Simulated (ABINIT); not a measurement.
**LiTaO3 (R3c): G0W0 with ABINIT, start to end**

How does a plane-wave GW calculation on LiTaO3 (R3c) run from the first input to the gap?

Calculated with ABINIT 10.8.3; PBE and many-body steps on it, plane waves.

**1. The starting structure**

It takes space group R3c (No. 161, trigonal). Conventional cell: a = 5.154 Å, b = 5.154 Å, c = 13.783 Å, α = 90.00°, β = 90.00°, γ = 120.00°. Nearest to Li lie 6 O at 2.04 to 2.31 Å. Nearest to Ta lie 6 O at 1.91 to 2.07 Å. Nearest to O lie 2 Ta at 1.91 to 2.07 Å and 2 Li at 2.04 to 2.31 Å. Farther neighbours and most contacts between anions are not listed.

Structure file:

```cif
data_structure
_symmetry_space_group_name_H-M 'P 1'
_symmetry_Int_Tables_number 1
_cell_length_a 5.4738
_cell_length_b 5.4738
_cell_length_c 5.4738
_cell_angle_alpha 56.171
_cell_angle_beta 56.171
_cell_angle_gamma 56.171
_cell_volume 105.69
loop_
_atom_site_label
_atom_site_type_symbol
_atom_site_fract_x
_atom_site_fract_y
_atom_site_fract_z
_atom_site_occupancy
Li1 Li 0.28080 0.28080 0.28080 1
Li2 Li 0.78080 0.78080 0.78080 1
Ta3 Ta 0.00090 0.00090 0.00090 1
Ta4 Ta 0.50090 0.50090 0.50090 1
O5 O 0.11927 0.36370 0.72643 1
O6 O 0.72643 0.11927 0.36370 1
O7 O 0.36370 0.72643 0.11927 1
O8 O 0.22643 0.86370 0.61927 1
O9 O 0.86370 0.61927 0.22643 1
O10 O 0.61927 0.22643 0.86370 1
```

The cell and positions come from the Crystallography Open Database and are kept as given unless a step says otherwise.

**2. Ground state**

This step: ABINIT 10.8.3; DFT, PBE with spin-orbit coupling, plane waves, norm-conserving pseudopotentials.

The ground-state density comes first.

The input, run.abi:

```
acell 3*1.0 Angstrom
rprim 
  2.576999999999 1.487831643701 4.594333333300
  -2.576999999999 1.487831643701 4.594333333300
  0.000000000000 -2.975663287402 4.594333333300
ntypat 3
znucl 3 73 8
natom 10
typat 1 1 2 2 3 3 3 3 3 3
xred 
  0.280800000000 0.280800000000 0.280800000000
  0.780800000000 0.780800000000 0.780800000000
  0.000900000000 0.000900000000 0.000900000000
  0.500900000000 0.500900000000 0.500900000000
  0.119270000000 0.363700000000 0.726430000000
  0.726430000000 0.119270000000 0.363700000000
  0.363700000000 0.726430000000 0.119270000000
  0.226430000000 0.863700000000 0.619270000000
  0.863700000000 0.619270000000 0.226430000000
  0.619270000000 0.226430000000 0.863700000000
pp_dirpath "pseudos"
pseudos "Li.upf, Ta.upf, O.upf"
ecut 36
nspinor 2
ngkpt 4 4 4
nshiftk 1
shiftk 0 0 0
kptopt 1
chksymbreak 0
nband 86
occopt 1
tolvrs 1e-10
nstep 60
prtwf 0
optforces 0
optstress 0
indata_prefix "in"
outdata_prefix "out"
tmpdata_prefix "tmp"
```

Started as:

```console
OMP_NUM_THREADS=1 mpirun -n 8 abinit run.abi > log
```

Numbers of over 12 decimals in the logs are rounded to 6 here.

The log of the run:

```text
.Version 10.8.3 of ABINIT. v10.8.2 released Aug 2026.

 Symmetries : space group R3 c (#161); Bravais hR (rhombohedral)
================================================================================
 Values of the parameters that define the memory need of the present run
     intxc =       0    ionmov =       0      iscf =       7    lmnmax =      26
     lnmax =      26     mgfft =      60  mpssoang =       7    mqgrid =    3001
     natom =      10  nloc_mem =       1    nspden =       1   nspinor =       2
    nsppol =       1      nsym =       6    n1xccc =    2501    ntypat =       3
    occopt =       1   xclevel =       2
-    mband =          86        mffmem =           1         mkmem =           2
       mpw =        7373          nfft =      216000          nkpt =          13
================================================================================
  Rough estimation (10% accuracy) of disk space for files :
================================================================================

--------------------------------------------------------------------------------
------------- Echo of variables that govern the present computation ------------
--------------------------------------------------------------------------------
 -outvars: echo values of preprocessed input variables --------
            acell      1.8897261259E+00  1.8897261259E+00  1.8897261259E+00 Bohr

      chksymbreak           0
             ecut      3.60000000E+01 Hartree
-          fftalg         312

              ixc     -101130
              kpt      0.00000000E+00  0.00000000E+00  0.00000000E+00
                       2.50000000E-01  0.00000000E+00  0.00000000E+00
                       5.00000000E-01  0.00000000E+00  0.00000000E+00
                       2.50000000E-01  2.50000000E-01  0.00000000E+00
                       5.00000000E-01  2.50000000E-01  0.00000000E+00
                      -2.50000000E-01  2.50000000E-01  0.00000000E+00
                       5.00000000E-01  5.00000000E-01  0.00000000E+00
                       2.50000000E-01  2.50000000E-01  2.50000000E-01
                       5.00000000E-01  2.50000000E-01  2.50000000E-01
                      -2.50000000E-01  2.50000000E-01  2.50000000E-01
                       5.00000000E-01  5.00000000E-01  2.50000000E-01
[...]
kptrlatt        4    0    0      0    4    0      0    0    4
          kptrlen      3.89585938E+01
P           mkmem           2
            natom          10
            nband          86
            ngfft          60      60      60
             nkpt          13
          nspinor           2
            nstep          60
             nsym           6
           ntypat           3
              occ      1.000000  1.000000  1.000000  1.000000  1.000000  1.000000
                       1.000000  1.000000  1.000000  1.000000  1.000000  1.000000
                       1.000000  1.000000  1.000000  1.000000  1.000000  1.000000
                       1.000000  1.000000  1.000000  1.000000  1.000000  1.000000
                       1.000000  1.000000  1.000000  1.000000  1.000000  1.000000
                       1.000000  1.000000  1.000000  1.000000  1.000000  1.000000
                       1.000000  1.000000  1.000000  1.000000  1.000000  1.000000
                       1.000000  1.000000  1.000000  1.000000  1.000000  1.000000
                       1.000000  1.000000  1.000000  1.000000  1.000000  1.000000
                       1.000000  1.000000  1.000000  1.000000  1.000000  1.000000
                       1.000000  1.000000  1.000000  1.000000  1.000000  1.000000
                       1.000000  1.000000  0.000000  0.000000  0.000000  0.000000
                       0.000000  0.000000  0.000000  0.000000  0.000000  0.000000
                       0.000000  0.000000  0.000000  0.000000  0.000000  0.000000
                       0.000000  0.000000
        optforces           0
        optstress           0
            prtwf           0
            rprim      2.5770000000E+00  1.4878316437E+00  4.5943333333E+00
[...]
spgroup         161

           tolvrs      1.00000000E-10

             xred      2.8080000000E-01  2.8080000000E-01  2.8080000000E-01
[...]
znucl        3.00000   73.00000    8.00000

================================================================================

 chkinp: Checking input parameters for consistency.

================================================================================
== DATASET  1 ==================================================================
-   mpi_nproc: 8, omp_nthreads: 1 (-1 if OMP is not activated)
-    --> not optimal distribution: autoparal keyword recommended in input file <--

--- !DatasetInfo
iteration_state: {dtset: 1, }
dimensions: {natom: 10, nkpt: 13, mband: 86, nsppol: 1, nspinor: 2, nspden: 1, mpw: 7373, }
cutoff_energies: {ecut:  36.0, pawecutdg:  -1.0, }
electrons: {nelect:   6.80000000E+01, charge:   0.00000000E+00, occopt:   1.00000000E+00, tsmear:   1.00000000E-02, }

 Real(R)+Recip(G) space primitive vectors, cartesian coordinates (Bohr,Bohr^-1):
 R(1)=  4.8698242  2.8115943  8.6820317  G(1)=  0.1026731  0.0592783  0.0383935
 R(2)= -4.8698242  2.8115943  8.6820317  G(2)= -0.1026731  0.0592783  0.0383935
[...]
================================================================================

--- !BeginCycle
iteration_state: {dtset: 1, }
solver: {iscf: 7, nstep: 60, nline: 4, wfoptalg: 0, }
tolerances: {tolvrs: 1.00E-10, }

     iter   Etot(hartree)      deltaE(h)  residm     vres2
 ETOT  1  -243.59105185775    -2.436E+02 9.938E-02 4.372E+03
 ETOT  2  -242.08067692279     1.510E+00 4.626E-02 1.164E+04
 ETOT  3  -244.58326310996    -2.503E+00 1.991E-02 2.357E+02
 ETOT  4  -244.60451004086    -2.125E-02 1.863E-02 1.001E+02
 ETOT  5  -244.61363874638    -9.129E-03 7.950E-03 1.183E+01
 ETOT  6  -244.61612271755    -2.484E-03 3.540E-03 4.389E-01
 ETOT  7  -244.61618543542    -6.272E-05 2.505E-03 2.652E-02
 ETOT  8  -244.61619148551    -6.050E-06 2.275E-03 1.374E-03
 ETOT  9  -244.61619163729    -1.518E-07 3.323E-03 4.316E-05
 ETOT 10  -244.61619164505    -7.763E-09 2.036E-03 4.290E-06
 ETOT 11  -244.61619164563    -5.865E-10 2.029E-03 1.060E-07
 ETOT 12  -244.61619164564    -3.581E-12 9.550E-04 3.600E-09
 ETOT 13  -244.61619164564    -9.948E-13 7.279E-04 5.030E-11

 At SCF step   13       vres2   =  5.03E-11 < tolvrs=  1.00E-10 =>converged.

--- !ResultsGS
iteration_state: {dtset: 1, }
comment   : Summary of ground state results
lattice_vectors:
- [  4.8698242,   2.8115943,   8.6820317, ]
- [ -4.8698242,   2.8115943,   8.6820317, ]
- [  0.0000000,  -5.6231887,   8.6820317, ]
lattice_lengths: [  10.34398,   10.34398,   10.34398, ]
lattice_angles: [ 56.171,  56.171,  56.171, ] # degrees, (23, 13, 12)
lattice_volume:   7.1324472E+02
convergence: {deltae: -9.948E-13, res2:  5.030E-11, residm:  7.279E-04, diffor:  0.000E+00, }
etotal    :  -2.44616192E+02
entropy   :   0.00000000E+00
fermie    :   1.58382927E-01
cartesian_stress_tensor: null
pressure_GPa: null
xred      :
- [  2.8080E-01,   2.8080E-01,   2.8080E-01, Li]
- [  7.8080E-01,   7.8080E-01,   7.8080E-01, Li]
- [  9.0000E-04,   9.0000E-04,   9.0000E-04, Ta]
- [  5.0090E-01,   5.0090E-01,   5.0090E-01, Ta]
- [  1.1927E-01,   3.6370E-01,   7.2643E-01,  O]
- [  7.2643E-01,   1.1927E-01,   3.6370E-01,  O]
- [  3.6370E-01,   7.2643E-01,   1.1927E-01,  O]
- [  2.2643E-01,   8.6370E-01,   6.1927E-01,  O]
- [  8.6370E-01,   6.1927E-01,   2.2643E-01,  O]
- [  6.1927E-01,   2.2643E-01,   8.6370E-01,  O]
cartesian_forces: null
force_length_stats: {min: null, max: null, mean: null, }

 Integrated electronic density in atomic spheres:
 ------------------------------------------------
 Atom  Sphere_radius  Integrated_density
[...]
================================================================================

 ----iterations are completed or convergence reached----

 Mean square residual over all n,k,spin=   15.189E-07; max=  72.793E-05
 reduced coordinates (array xred) for   10 atoms
[...]
0.726430000000      0.119270000000      0.363700000000
       0.363700000000      0.726430000000      0.119270000000
       0.226430000000      0.863700000000      0.619270000000
       0.863700000000      0.619270000000      0.226430000000
       0.619270000000      0.226430000000      0.863700000000
 rms dE/dt=  0.0000E+00; max dE/dt=  0.0000E+00; dE/dt below (all hartree)
    1       0.000000000000      0.000000000000      0.000000000000
    2       0.000000000000      0.000000000000      0.000000000000
    3       0.000000000000      0.000000000000      0.000000000000
    4       0.000000000000      0.000000000000      0.000000000000
    5       0.000000000000      0.000000000000      0.000000000000
    6       0.000000000000      0.000000000000      0.000000000000
    7       0.000000000000      0.000000000000      0.000000000000
    8       0.000000000000      0.000000000000      0.000000000000
    9       0.000000000000      0.000000000000      0.000000000000
   10       0.000000000000      0.000000000000      0.000000000000

 cartesian coordinates (angstrom) at end:
[...]
6      1.564651     0.176010     5.556387
    7     -0.934755     1.267023     5.556387
    8     -1.642245    -0.220809     7.853553
    9      0.629896     1.532630     7.853553
   10      1.012349    -1.311821     7.853553
 length scales=  1.889726125908  1.889726125908  1.889726125908 bohr
              =  1.000000000000  1.000000000000  1.000000000000 angstroms
 prteigrs : about to open file out_EIG
 Fermi (or HOMO) energy (hartree) =   0.15838   Average Vxc (hartree)=  -0.40486
 Eigenvalues (hartree) for nkpt=  13  k points:
 kpt#   1, nband= 86, wtk=  0.01563, kpt=  0.0000  0.0000  0.0000 (reduced coord)
  -2.29338   -2.29338   -2.29321   -2.29321   -1.40776   -1.40776   -1.40767   -1.40767
  -1.29965   -1.29965   -1.29788   -1.29788   -0.98749   -0.98749   -0.98643   -0.98643
  -0.98127   -0.98127   -0.97966   -0.97966   -0.47836   -0.47836   -0.44605   -0.44605
  -0.44527   -0.44527   -0.41778   -0.41778   -0.40143   -0.40143   -0.39720   -0.39720
  -0.01528   -0.01528   -0.01254   -0.01254   -0.01212   -0.01212    0.00017    0.00017
   0.00258    0.00258    0.01191    0.01191    0.05955    0.05955    0.08249    0.08249
   0.08415    0.08415    0.11087    0.11087    0.13017    0.13017    0.13339    0.13339
   0.13448    0.13448    0.14028    0.14028    0.14084    0.14084    0.14498    0.14498
   0.15723    0.15723    0.15832    0.15832    0.29932    0.29932    0.30326    0.30326
   0.31853    0.31853    0.37360    0.37360    0.38101    0.38101    0.40182    0.40182
   0.41687    0.41687    0.49009    0.49009    0.49145    0.49145
 prteigrs : prtvol=0 or 1, do not print more k-points.

--- !EnergyTerms
iteration_state     : {dtset: 1, }
comment             : Components of total free energy in Hartree
kinetic             :  1.11274977326357E+02
hartree             :  5.24410507556084E+01
xc                  : -5.82899955147859E+01
Ewald energy        : -1.64799577323242E+02
psp_core            :  8.19838912393375E+00
local_psp           : -1.77849419951164E+02
non_local_psp       : -1.55916160623465E+01
total_energy        : -2.44616191645639E+02
total_energy_eV     : -6.65634567289041E+03
band_energy         : -3.02560396645853E+01

== END DATASET(S) ==============================================================
================================================================================

 -outvars: echo values of variables after computation  --------
           etotal     -2.4461619165E+02
            nband          86
             nkpt          13
          spgroup         161
 [... the other variables as echoed above ...]

 Calculation completed.
```

Elapsed: 5.4 min, on 8 MPI ranks of AMD EPYC 7R43, shared host; peak memory 1.4 GiB.

This step gave:

| Property | Result |
| --- | --- |
| total energy | -6656.3457 eV |
| gap | 3.835 eV |
| k of the valence top | 0.25, 0.25, 0.25 |
| k of the conduction bottom | 0, 0, 0 |
| least direct gap | 3.837 eV |

The gap is indirect, with the least direct gap 0.002 eV higher.

[end of part 1 of 3]

[Paths, hosts, dates, memory and timing lines, banners, echoed tables and standing remarks are left out of the program output.]

[Logs are printed without paths, hosts, clocks, repeated set-up lines and the standing remarks that a program may print on its own settings, such as how far it seeks lower states.]

[Runs of the session that timed out or met a known fault of the program may be left out.]

[Hosts, paths, dates, database ids (printed as entryN), source tags and the programs' standing remarks are cut or masked in the printed files.]

[G0W0 gaps are taken among the corrected bands and points alone; a level outside them can change the order at an edge.]

[Where the unnamed code stands beside ABINIT at settings called matched, ABINIT's density can come from a denser mesh and the files from another edition; pairs whose starting gaps differed by over 0.03 eV were left out, so agreement reads better than it is.]
